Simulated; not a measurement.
## Lattice dynamics of Li2S (P6_3/mmc)

Aim: the vibrations of Li2S (P6_3/mmc), their spectra, and whether the structure is stable.

Calculated with an electronic-structure code; DFT LDA, scalar-relativistic, plane waves, PAW.

## Step 1: The starting structure

The structure is hexagonal, space group P6_3/mmc (No. 194). Conventional cell: a = 3.929 Å, b = 3.929 Å, c = 7.107 Å, α = 90.00°, β = 90.00°, γ = 120.00°. Nearest to Li lie 1 Li at 2.24 Å and 4 S at 2.43 to 2.53 Å. Nearest to S lie 8 Li at 2.43 to 2.53 Å. Farther neighbours and most contacts between anions are not listed.

## Step 2: Bringing the structure to rest

Harmonic phonons are second derivatives at a point where the forces vanish, and they are wanted at zero stress, so atoms and cell are relaxed first.

input.yaml

```yaml
crystal:
  lattice:
    - [3.9293119951, 0.0, 0.0]
    - [-1.9646559975, 3.4028840071, 0.0]
    - [0.0, 0.0, 7.107135]
  atoms:
    - { symbol: Li, position: [0.66666667, 0.33333333, 0.092125] }
    - { symbol: Li, position: [0.66666667, 0.33333333, 0.407875] }
    - { symbol: Li, position: [0.33333333, 0.66666667, 0.907875] }
    - { symbol: Li, position: [0.33333333, 0.66666667, 0.592125] }
    - { symbol: S, position: [0.33333333, 0.66666667, 0.25] }
    - { symbol: S, position: [0.66666667, 0.33333333, 0.75] }
kpoints:
  mp_grid: { grid: [6, 6, 4] }
hamiltonian:
  xc: lda
scf:
  occupations: { method: gaussian, width: 0.02 }
output:
  forces: true
  stress: true
  eigenvalues: true
  write_density: true
  write_potential: true
  elf: true
  volumetric_format: npy
relax:
  adjacent_minimum: "off"
  f_tol: 0.005
  max_steps: 80
  cell: { stress_tol: 0.05 }
```

Started as:

```
dft run input.yaml --threads 4 --pin off --max-ram 7168MiB --backend cpu --events-out ev --progress --plain --runs-dir out
```

Numbers of over 12 decimals in the logs are rounded to 6 here.

Log:

```text
Engine: dft, aarch64-unknown-linux-gnu
Pseudopotentials: kind: paw
Pseudopotential: Li, paw, valence charge 3, recommended cutoff 420 eV (normal), Li.paw
Pseudopotential: S, paw, valence charge 6, recommended cutoff 420 eV (normal), S.paw
Functional definition: SPW92
  exchange = slater_x
  correlation = pw_c
Crystal: 6 atoms, lattice volume = 95.029 Å³
Basis set: ecut = 420 eV, 1907 PW (Γ)
Bands: 18, of which v1, the nominal top of the filled ones, is band 12 counted from 1 (11 counted from 0)
Symmetry: 24 space group operations
Space group: P63/mmc (ITA 194), of the structure as read, at distance tolerance 4.6e-5 Å
k-points: 21 of 144
Non-local potential: Li, projectors of the file, l = 0: 3, l = 1: 2, l = 2: 1
Non-local potential: S, projectors of the file, l = 0: 2, l = 1: 2, l = 2: 2
PAW form: soft (Blöchl's): semilocal exchange-correlation on the pseudo side does not see the compensation charge
PAW frozen core: S, regenerated for the run's functional, and the local potential with it (the file was generated under x = pbe(κ = 0.804, μ = 0.219515), c = pbe(β = 0.066725))
PAW one-centre angular grid: Li, 110 points (default); XC on 64 Gauss nodes
PAW one-centre angular grid: S, 110 points (default); XC on 64 Gauss nodes
Initial density: superposition of atomic densities (neutral atoms: chi_scale 0, normalization atom), corrected by the library's trained network
Initial wavefunctions: pseudopotential atomic-orbital guess
Functional: x = slater, c = lda
SCF iter   1: F=—  HF=-2552.996286 eV  |F-HF|=—  |Δ(HF+E_count)|=         —  Δρ=5.88e-3  dr2=2.21e-2  ethr=1.77e-3  ⟨swp⟩=5.9  Hψ=1947  notcnv=0
preconditioner: auto → Resta (q_TF=auto, 2.169 Å⁻¹)  ε∞=3.4  [insulator: Δε(μ)=2.862 eV  Ē_g=9.875 eV  σ=0.020 eV  W_gap=1.00  n_scr=22 (ndim 8)  ℏωp=15.2 eV  f_vac=0.000  D(μ)=0.00/eV (n_scr^D=0)  ε∞_Penn≈3.4]
SCF iter   2: F=—  HF=-2552.976519 eV  |F-HF|=—  |Δ(HF+E_count)|=   1.98e-2  Δρ=2.90e-3  dr2=5.14e-3  ethr=9.23e-5  ⟨swp⟩=2.0  Hψ=888  notcnv=0  defer=23
SCF iter   3: F=—  HF=-2552.972431 eV  |F-HF|=—  |Δ(HF+E_count)|=   4.09e-3  Δρ=4.37e-4  dr2=1.86e-4  ethr=2.14e-5  ⟨swp⟩=2.0  Hψ=688  notcnv=0  defer=31
SCF iter   4: F=—  HF=-2552.972403 eV  |F-HF|=—  |Δ(HF+E_count)|=   2.87e-5  Δρ=1.12e-4  dr2=1.05e-5  ethr=7.73e-7  ⟨swp⟩=2.0  Hψ=448  notcnv=0  defer=31
SCF iter   5: F=—  HF=-2552.972400 eV  |F-HF|=—  |Δ(HF+E_count)|=   2.85e-6  Δρ=1.97e-5  dr2=2.96e-7  ethr=4.36e-8  ⟨swp⟩=2.0  Hψ=502  notcnv=0  defer=31
SCF iter   6: F=-2552.972400 eV  HF=-2552.972400 eV  |F-HF|=8.85e-9  |Δ(HF+E_count)|=   2.07e-7  Δρ=3.18e-6  dr2=1.42e-8  ethr=4.17e-10  ⟨swp⟩=11.0  Hψ=2155  notcnv=0
SCF 1 converged in 6 iterations: F = -2552.972400 eV  dr2 = 1.42e-8
  greatest PAW one-centre occupation: 1.000 electrons in one spin orbital (limit 2), on the Li atom at site 3 (counted from 0), in its partial waves of l = 0
relax step   1: F+E_penalty+E_count = -2552.97240006 eV  Δ(F+E_penalty+E_count) = +0.000e0 eV  max|allowed force component| = 5.042e-4 eV/Å  Δτ_max = 0.0000 Å  P = -3.059 GPa  Ω = 95.029 Å³  (6 SCF iters, dr2 threshold 1.00e-7 eV, accepted)
Crystal: 6 atoms, lattice volume = 89.777 Å³
Basis set: ecut = 420 eV, 1751 PW (Γ)
Initial density: handed on by an earlier stage of this run
Initial wavefunctions: those handed on with the density
iter 1 solved again at ethr=1.33e-5 eV; its pass at ethr=3.10e-3 eV (dr2=3.20e-3 eV) is discarded
SCF iter   1: F=—  HF=-2553.038600 eV  |F-HF|=—  |Δ(HF+E_count)|=         —  Δρ=1.42e-3  dr2=3.18e-3  ethr=1.33e-5  ⟨swp⟩=1.4  Hψ=2209  notcnv=0
preconditioner: auto → Resta (q_TF=auto, 2.190 Å⁻¹)  ε∞=3.4  [insulator: Δε(μ)=2.756 eV  Ē_g=10.129 eV  σ=0.020 eV  W_gap=1.00  n_scr=22 (ndim 8)  ℏωp=15.7 eV  f_vac=0.000  D(μ)=0.00/eV (n_scr^D=0)  ε∞_Penn≈3.4]
SCF iter   2: F=—  HF=-2553.038003 eV  |F-HF|=—  |Δ(HF+E_count)|=   5.97e-4  Δρ=8.57e-4  dr2=1.30e-3  ethr=1.32e-5  ⟨swp⟩=1.0  Hψ=378  notcnv=0
SCF iter   3: F=—  HF=-2553.037721 eV  |F-HF|=—  |Δ(HF+E_count)|=   2.82e-4  Δρ=1.30e-4  dr2=1.70e-5  ethr=5.40e-6  ⟨swp⟩=2.0  Hψ=535  notcnv=0
SCF iter   4: F=—  HF=-2553.037723 eV  |F-HF|=—  |Δ(HF+E_count)|=   2.52e-6  Δρ=2.07e-5  dr2=3.64e-7  ethr=2.50e-9  ⟨swp⟩=7.9  Hψ=2521  notcnv=0
SCF iter   5: F=-2553.037724 eV  HF=-2553.037724 eV  |F-HF|=6.94e-9  |Δ(HF+E_count)|=   3.21e-7  Δρ=2.77e-6  dr2=6.88e-9  ethr=1.52e-9  ⟨swp⟩=6.0  Hψ=1956  notcnv=0
SCF 2 converged in 5 iterations: F = -2553.037724 eV  dr2 = 6.88e-9
relax step   2: F+E_penalty+E_count = -2553.03772382 eV  Δ(F+E_penalty+E_count) = -6.532e-2 eV  max|allowed force component| = 7.904e-2 eV/Å  Δτ_max = 0.0067 Å  P = -1.106 GPa  Ω = 89.777 Å³  energy of the carried Pulay correction = +2.057e-4 eV  (5 SCF iters, dr2 threshold 6.00e-7 eV, accepted)
Crystal: 6 atoms, lattice volume = 87.372 Å³
Basis set: ecut = 420 eV, 1715 PW (Γ)
iter 1 solved again at ethr=4.92e-6 eV; its pass at ethr=3.10e-3 eV (dr2=1.18e-3 eV) is discarded
SCF iter   1: F=—  HF=-2553.048327 eV  |F-HF|=—  |Δ(HF+E_count)|=         —  Δρ=9.14e-4  dr2=1.19e-3  ethr=4.92e-6  ⟨swp⟩=1.8  Hψ=2240  notcnv=0
preconditioner: auto → Resta (q_TF=auto, 2.200 Å⁻¹)  ε∞=3.4  [insulator: Δε(μ)=2.755 eV  Ē_g=10.258 eV  σ=0.020 eV  W_gap=1.00  n_scr=22 (ndim 8)  ℏωp=15.9 eV  f_vac=0.000  D(μ)=0.00/eV (n_scr^D=0)  ε∞_Penn≈3.4]
SCF iter   2: F=—  HF=-2553.048059 eV  |F-HF|=—  |Δ(HF+E_count)|=   2.68e-4  Δρ=5.28e-4  dr2=4.54e-4  ethr=4.92e-6  ⟨swp⟩=1.0  Hψ=378  notcnv=0
SCF iter   3: F=—  HF=-2553.047928 eV  |F-HF|=—  |Δ(HF+E_count)|=   1.31e-4  Δρ=8.45e-5  dr2=9.04e-6  ethr=1.89e-6  ⟨swp⟩=2.1  Hψ=537  notcnv=0
SCF iter   4: F=-2553.047929 eV  HF=-2553.047929 eV  |F-HF|=8.38e-8  |Δ(HF+E_count)|=   6.91e-7  Δρ=2.56e-5  dr2=5.47e-7  ethr=2.50e-9  ⟨swp⟩=6.5  Hψ=2373  notcnv=0
SCF 3 converged in 4 iterations: F = -2553.047929 eV  dr2 = 5.47e-7
relax step   3: F+E_penalty+E_count = -2553.04792889 eV  Δ(F+E_penalty+E_count) = -1.021e-2 eV  max|allowed force component| = 1.983e-2 eV/Å  Δτ_max = 0.0057 Å  P = +0.110 GPa  Ω = 87.372 Å³  energy of the carried Pulay correction = +3.037e-4 eV  (4 SCF iters, dr2 threshold 6.00e-7 eV, accepted)
[...]
relax step   4: F+E_penalty+E_count = -2553.04808653 eV  Δ(F+E_penalty+E_count) = -1.576e-4 eV  max|allowed force component| = 2.601e-4 eV/Å  Δτ_max = 0.0023 Å  P = -0.009 GPa  Ω = 87.616 Å³  energy of the carried Pulay correction = +2.936e-4 eV  (4 SCF iters, dr2 threshold 4.00e-8 eV, accepted)
Initial wavefunctions: pseudopotential atomic-orbital guess (no wavefunctions were taken with the density)
iter 1 solved again at ethr=9.82e-8 eV; its pass at ethr=3.10e-3 eV (dr2=2.36e-5 eV) is discarded
SCF iter   1: F=—  HF=-2553.047771 eV  |F-HF|=—  |Δ(HF+E_count)|=         —  Δρ=3.45e-5  dr2=1.33e-7  ethr=9.82e-8  ⟨swp⟩=3.0  Hψ=2907  notcnv=0
preconditioner: auto → Resta (q_TF=auto, 2.199 Å⁻¹)  ε∞=3.4  [insulator: Δε(μ)=2.767 eV  Ē_g=10.246 eV  σ=0.020 eV  W_gap=1.00  n_scr=22 (ndim 8)  ℏωp=15.9 eV  f_vac=0.000  D(μ)=0.00/eV (n_scr^D=0)  ε∞_Penn≈3.4]
SCF iter   2: F=—  HF=-2553.047771 eV  |F-HF|=—  |Δ(HF+E_count)|=   6.69e-7  Δρ=1.83e-5  dr2=4.11e-8  ethr=5.53e-10  ⟨swp⟩=2.2  Hψ=622  notcnv=0
SCF iter   3: F=—  HF=-2553.047771 eV  |F-HF|=—  |Δ(HF+E_count)|=   4.47e-8  Δρ=9.95e-7  dr2=5.80e-10  ethr=1.71e-10  ⟨swp⟩=2.0  Hψ=467  notcnv=0
SCF iter   4: F=-2553.047771 eV  HF=-2553.047771 eV  |F-HF|=1.18e-11  |Δ(HF+E_count)|=  2.46e-11  Δρ=1.89e-7  dr2=5.18e-11  ethr=1.00e-12  ⟨swp⟩=6.0  Hψ=1511  notcnv=0
SCF 5 converged in 4 iterations: F = -2553.047771 eV  dr2 = 5.18e-11
relax step   5: F+E_penalty+E_count = -2553.04777083 eV  Δ(F+E_penalty+E_count) = +3.157e-4 eV  max|allowed force component| = 2.636e-4 eV/Å  Δτ_max = 0.0000 Å  P = -0.008 GPa  Ω = 87.616 Å³  stress off target by 2.10e-2 GPa  SCF on the basis re-selected at this cell (its energy is not comparable with the rows above)  (4 SCF iters)
basis re-selected at this cell: Δ(F+E_penalty+E_count) = +3.157e-4 eV, ΔP = +0.001 GPa vs the last step (what re-selecting the basis moved, of the pressure what is left beyond the Pulay correction that the steps carried, after the strain that the cell walked since its last selection, with what the two solves' SCF thresholds leave and, on support functions, any second-order correction that the steps lacked; it is no m [...]
SCF converged after 4 iterations
Free energy (F): -2553.047771 eV
Harris-Foulkes:  -2553.047771 eV  (|F-HF|=1.18e-11)
Internal energy: -2553.047771 eV  (E = F + TS)
E sigma→0 (E₀):  -2553.047771 eV
Fermi energy:    4.329430 eV
--- Per-component energies (eV) ---
  E_band       = -345.914804
  E_kinetic    = 307.950968
  E_local      = -731.649525  (includes V_loc(G=0)·N_el)
  E_nonlocal   = -73.118636
  E_hartree    = 221.721109
  E_xc         = -238.461509
  E_vxc        = -235.397523  (∫ρ·V_xc dr)
  E_paw        = -1212.002064  (= ΣΔE_a)
  E_vpaw       = -57.142542  (= ΣTr[D̂ρ^β])
  E_aug_tail   = 0.000095  (compensation charges beyond the density's cutoff)
  E_ewald      = -827.794605
  E_core_change = 0.306395  (= ΣΔE_core)
  E_smearing   = -0.000000  (= −TS)
  E_closure    = -0.000000  (closes the sum)
  Σ components = -2553.047771   (vs F -2553.047771, Δ=0.00e0)
--- Forces (eV/Å), atoms counted from 1 ---
  atom   1  Li     0.00000000     0.00000000     0.00026362
  atom   2  Li     0.00000000     0.00000000    -0.00026362
  atom   3  Li    -0.00000000    -0.00000000    -0.00026362
  atom   4  Li    -0.00000000    -0.00000000     0.00026362
  atom   5  S      0.00000000     0.00000000    -0.00000000
  atom   6  S      0.00000000    -0.00000000     0.00000000
  max |Σ_I F_I| component: 2.78e-17 eV/Å
--- Stress (GPa, compression-positive) ---
       -0.020970      -0.000000       0.000000
       -0.000000      -0.020970      -0.000000
        0.000000      -0.000000       0.018886
  P = ⅓ Tr σ = -0.0077 GPa (-0.077 kbar)
--- Band table (eV; the first three rows and the last of 21) ---
  k-point 0: bands = [... 8 lower, 2.4154, 2.4154, 2.9459, 2.9459, 6.5030, 7.9074, 8.7959, 9.8890, ... 2 higher]
  k-point 1: bands = [... 8 lower, 2.4860, 2.4860, 2.8602, 2.8602, 7.2349, 8.1055, 8.5963, 9.6649, ... 2 higher]
  k-point 2: bands = [... 8 lower, 2.6657, 2.6657, 2.6657, 2.6657, 8.1391, 8.1391, 9.2116, 9.2116, ... 2 higher]
  k-point 20: bands = [... 8 lower, 0.4802, 0.4802, 1.2004, 1.2004, 7.6559, 7.6559, 8.5566, 8.5566, ... 2 higher]
--- Relaxed structure (4 steps of the walk, 4 accepted, 1 SCFs on fresh bases) ---
  F+E_penalty+E_count = -2553.04777083 eV   max|allowed force component| = 2.636e-4 eV/Å   (the final SCF, on the basis selected at the relaxed cell)
  cell:  # Å, volume = 87.6155 Å³
    - [3.817667, -2.8047332572497183e-11, 0]
    - [-1.908834, 3.306197, -3.2563788238619874e-18]
    - [0, -6.801149808152985e-18, 6.941517]
  atoms:
    - { symbol: Li, position: [0.666667, 0.333333, 0.092317] }
    - { symbol: Li, position: [0.666667, 0.333333, 0.407683] }
    - { symbol: Li, position: [0.333333, 0.666667, 0.907683] }
    - { symbol: Li, position: [0.333333, 0.666667, 0.592317] }
    - { symbol: S, position: [0.333333, 0.666667, 0.250000] }
    - { symbol: S, position: [0.666667, 0.333333, 0.750000] }
```

Elapsed: 5.8 s, on 4 threads of Arm Neoverse N1, shared host; peak memory 0.38 GiB; 20 s of CPU time.

Step by step:

```
step  energy less that of the first step (eV)  largest force component (eV/Å)  pressure (GPa)  volume (Å³)
   1                                   0.0000                          0.0005           -3.06        95.03
   2                                  -0.0653                          0.0790           -1.11        89.78
   3                                  -0.0755                          0.0198            0.11        87.37
   4                                  -0.0757                          0.0003           -0.01        87.62
  5*                                  -0.0754                          0.0003           -0.01        87.62
```

Relaxation steps marked * repeat the geometry before them on a plane-wave basis chosen anew for their cell, so energy and pressure can jump there.

Forces are held to the 24 operations that the run works with; a distortion that breaks them can't arise in this run.

```
conventional cell, symmetrised  before  after  change
                         a (Å)   3.929  3.818  -2.8 %
                         b (Å)   3.929  3.818  -2.8 %
                         c (Å)   7.107  6.942  -2.3 %
              volume (Å³/atom)   15.84  14.60  -7.8 %
```

Final coordinates:

```xyz
6
Lattice="3.8177 0.0000 0.0000 -1.9088 3.3062 0.0000 0.0000 0.0000 6.9415" Properties=species:S:1:pos:R:3 pbc="T T T"
Li    1.9088    1.1021    0.6408
Li    1.9088    1.1021    2.8299
Li    0.0000    2.2041    6.3007
Li    0.0000    2.2041    4.1116
S     0.0000    2.2041    1.7354
S     1.9088    1.1021    5.2061
```

This step gave:

```yaml
pressure: -0.007685 GPa
gap_on_the_k_mesh: 2.767 eV
volume_per_atom: 14.60 Å³
direct_gap_on_mesh: 3.557 eV
```

Valence density in the ac plane at fractional y = 0.333, with atoms of Li and S within 0.2 Å of it. It is the smooth field of the valence electrons, not physical close to the nuclei.

Values in e/Å³, 24 rows by 14 columns, each cell a mean:
```
0.1 0.0 0.0 0.0 0.0 0.1 0.1 0.1 0.2 0.2 0.2 0.1 0.1 0.1
0.1 0.0 0.0 0.0 0.1 0.1 0.1 0.2 0.3 0.3 0.3 0.2 0.2 0.1
0.1 0.1 0.0 0.1 0.1 0.2 0.3 0.5 0.6 0.7 0.7 0.5 0.3 0.2
0.1 0.1 0.1 0.1 0.1 0.2 0.4 0.8 1.0 1.1 1.0 0.9 0.5 0.3
0.2 0.1 0.1 0.1 0.2 0.3 0.6 1.0 1.0 0.8 0.9 1.1 0.8 0.4
0.2 0.1 0.1 0.1 0.2 0.4 0.7 1.1 0.8 0.2 0.5 1.0 0.9 0.5
0.2 0.1 0.1 0.1 0.2 0.3 0.7 1.1 1.0 0.6 0.8 1.1 0.8 0.5
0.2 0.1 0.1 0.1 0.1 0.3 0.5 0.9 1.1 1.1 1.1 1.0 0.6 0.3
0.1 0.1 0.1 0.1 0.1 0.2 0.3 0.5 0.7 0.8 0.8 0.6 0.4 0.2
0.1 0.1 0.0 0.0 0.1 0.1 0.2 0.3 0.4 0.4 0.4 0.3 0.2 0.1
0.1 0.0 0.0 0.0 0.0 0.1 0.1 0.1 0.2 0.2 0.2 0.2 0.1 0.1
0.0 0.0 0.0 0.0 0.0 0.1 0.1 0.1 0.2 0.3 0.2 0.1 0.1 0.1
0.1 0.1 0.1 0.1 0.1 0.1 0.1 0.2 1.0 2.2 1.5 0.4 0.1 0.1
0.1 0.1 0.1 0.1 0.1 0.1 0.1 0.6 3.3 7.0 5.1 1.3 0.1 0.1
0.1 0.1 0.1 0.1 0.1 0.1 0.1 0.5 2.8 6.1 4.4 1.1 0.1 0.1
0.2 0.2 0.2 0.2 0.2 0.1 0.1 0.2 0.6 1.4 1.0 0.3 0.1 0.1
0.2 0.3 0.3 0.3 0.3 0.2 0.1 0.1 0.1 0.1 0.1 0.1 0.1 0.2
0.3 0.3 0.4 0.3 0.3 0.2 0.2 0.1 0.1 0.1 0.1 0.1 0.1 0.2
0.2 0.3 0.3 0.3 0.3 0.2 0.1 0.1 0.1 0.1 0.1 0.1 0.1 0.2
0.2 0.2 0.3 0.2 0.2 0.2 0.1 0.1 0.3 0.7 0.5 0.2 0.1 0.1
0.1 0.2 0.2 0.2 0.1 0.1 0.1 0.4 2.1 4.5 3.2 0.8 0.1 0.1
0.1 0.1 0.1 0.1 0.1 0.1 0.1 0.6 3.5 7.5 5.4 1.4 0.1 0.1
0.1 0.1 0.1 0.1 0.1 0.1 0.1 0.3 1.7 3.7 2.6 0.6 0.1 0.1
0.0 0.0 0.0 0.0 0.0 0.1 0.1 0.1 0.3 0.6 0.4 0.1 0.1 0.1
```
Columns run along a (3.8 Å), rows up along c (6.9 Å). Atoms in or near the plane, at fractional coordinates: Li at (0.67, 0.09), Li at (0.67, 0.41), S at (0.67, 0.75).

ELF in the ac plane at fractional y = 0.333, with atoms of Li and S within 0.2 Å of it. It is the smooth field of the valence electrons, not physical close to the nuclei.

Values in units of 1e-1, 24 rows by 14 columns, each cell a mean:
```
1.1 0.5 0.3 0.4 0.8 1.9 3.0 3.3 3.0 2.7 2.8 3.2 3.3 2.4
2.2 0.7 0.3 0.5 1.5 4.1 6.0 7.1 7.3 7.4 7.3 7.2 6.5 5.0
4.2 1.5 0.5 0.9 3.1 6.3 7.7 8.3 8.5 8.5 8.5 8.4 8.0 7.1
5.6 2.4 0.8 1.5 4.4 7.4 8.3 8.5 8.2 7.8 8.0 8.5 8.5 7.9
6.4 3.2 1.2 2.0 5.3 7.9 8.5 8.0 5.7 3.2 4.4 7.4 8.6 8.3
6.7 3.5 1.3 2.3 5.6 8.0 8.6 7.4 3.2 0.3 1.5 6.2 8.5 8.4
6.5 3.3 1.2 2.1 5.5 8.0 8.6 7.8 4.6 1.7 3.1 6.9 8.5 8.3
6.0 2.7 1.0 1.7 4.8 7.6 8.4 8.5 7.7 6.7 7.2 8.3 8.5 8.1
4.7 1.8 0.6 1.1 3.6 6.7 8.0 8.5 8.5 8.5 8.5 8.5 8.2 7.4
2.8 0.9 0.3 0.5 1.9 4.8 6.7 7.7 8.0 8.1 8.0 7.8 7.2 5.8
1.4 0.5 0.3 0.4 1.0 2.6 4.1 4.9 4.7 4.4 4.5 4.8 4.5 3.3
0.8 0.7 0.7 0.7 0.8 0.9 1.0 0.6 0.6 0.9 0.7 0.6 0.9 1.0
1.3 1.8 2.1 1.9 1.5 0.9 0.4 0.7 3.7 6.3 5.1 1.5 0.2 0.6
3.2 4.3 4.7 4.5 3.7 1.9 0.5 2.5 8.4 9.9 9.5 4.7 0.3 0.9
5.2 6.0 6.3 6.2 5.5 3.4 0.9 1.9 7.6 9.8 9.1 3.8 0.4 2.0
6.6 7.1 7.2 7.1 6.7 5.3 2.4 0.6 2.3 4.8 3.6 0.9 1.2 4.1
7.2 7.5 7.5 7.5 7.3 6.3 4.3 1.2 0.4 0.4 0.4 0.7 2.9 5.7
7.4 7.6 7.7 7.6 7.4 6.7 5.2 2.3 0.8 0.3 0.5 1.5 4.1 6.2
7.3 7.6 7.6 7.6 7.4 6.5 4.7 1.7 0.5 0.3 0.4 1.0 3.4 6.0
6.8 7.2 7.3 7.3 6.9 5.7 3.0 0.6 1.2 2.7 1.9 0.6 1.6 4.7
5.7 6.4 6.6 6.5 6.0 4.0 1.3 1.4 6.2 9.1 7.9 2.8 0.5 2.6
3.9 5.0 5.3 5.2 4.4 2.3 0.6 2.5 8.4 9.7 9.5 4.8 0.3 1.2
1.7 2.5 2.8 2.7 2.1 1.0 0.3 1.3 5.7 8.2 7.2 2.6 0.2 0.6
0.9 1.0 1.0 1.0 0.9 0.8 0.6 0.4 1.0 2.0 1.5 0.5 0.4 0.7
```
Columns run along a (3.8 Å), rows up along c (6.9 Å). Atoms in or near the plane, at fractional coordinates: Li at (0.67, 0.09), Li at (0.67, 0.41), S at (0.67, 0.75).

Electrostatic potential energy in the ac plane at fractional y = 0.333, with atoms of Li and S within 0.2 Å of it. With pseudopotentials it is smooth inside the atoms' cores, unlike the true potential.

Values in eV, 24 rows by 14 columns, each cell a mean:
```
  5   5   5   5   5   5   5   4   3   2   3   4   5   5
  6   5   5   5   5   6   6   5   4   3   3   4   5   6
  6   5   5   5   6   6   5   1  -3  -6  -5   0   4   6
  6   6   6   6   6   5   2  -9 -21 -27 -25 -14  -1   4
  6   7   7   7   6   4  -3 -24 -32 -31 -32 -29 -10   2
  6   7   7   7   7   3  -7 -30 -31 -24 -28 -32 -16   0
  6   7   7   7   6   4  -5 -27 -32 -28 -31 -31 -12   1
  6   6   6   6   6   5   1 -14 -27 -31 -29 -20  -3   4
  6   6   5   5   6   6   4  -1  -8 -13 -10  -3   3   5
  6   5   5   5   5   6   6   4   3   2   2   4   5   6
  5   5   5   5   5   6   5   4   3   3   3   4   5   6
  5   6   5   5   5   5   4   2  -2  -6  -4   0   3   5
  6   6   6   6   6   5   3  -4 -14 -20 -17  -8   1   4
  6   7   7   7   6   5   2 -11 -24 -32 -28 -16  -1   4
  6   7   7   7   6   5   3 -10 -22 -30 -27 -15  -1   4
  6   6   6   6   6   6   4  -2 -11 -17 -14  -5   3   5
  6   5   4   5   5   6   5   3   0  -3  -2   2   4   6
  6   4   4   4   5   6   6   4   3   2   2   4   5   6
  6   5   4   4   5   6   5   3   2   0   1   3   5   6
  6   6   5   6   6   6   4   0  -7 -12 -10  -2   3   5
  6   7   7   7   6   5   3  -8 -20 -27 -24 -12   0   4
  6   7   7   7   6   5   2 -11 -25 -33 -29 -16  -1   4
  6   6   6   6   6   5   3  -7 -18 -25 -22 -11   0   4
  5   6   6   6   6   5   4   0  -6 -11  -9  -2   3   4
```
Columns run along a (3.8 Å; values clipped at the 3rd and 97th percentile), rows up along c (6.9 Å). Atoms in or near the plane, at fractional coordinates: Li at (0.67, 0.09), Li at (0.67, 0.41), S at (0.67, 0.75).

In this step the volume went from 15.84 to 14.60 Å³/atom.

[end of part 1 of 3]

[Logs are printed without paths, hosts, clocks, repeated set-up lines and the standing remarks that a program may print on its own settings, such as how far it seeks lower states.]

[Hosts, paths, dates, database ids (printed as entryN), source tags and the programs' standing remarks are cut or masked in the printed files.]
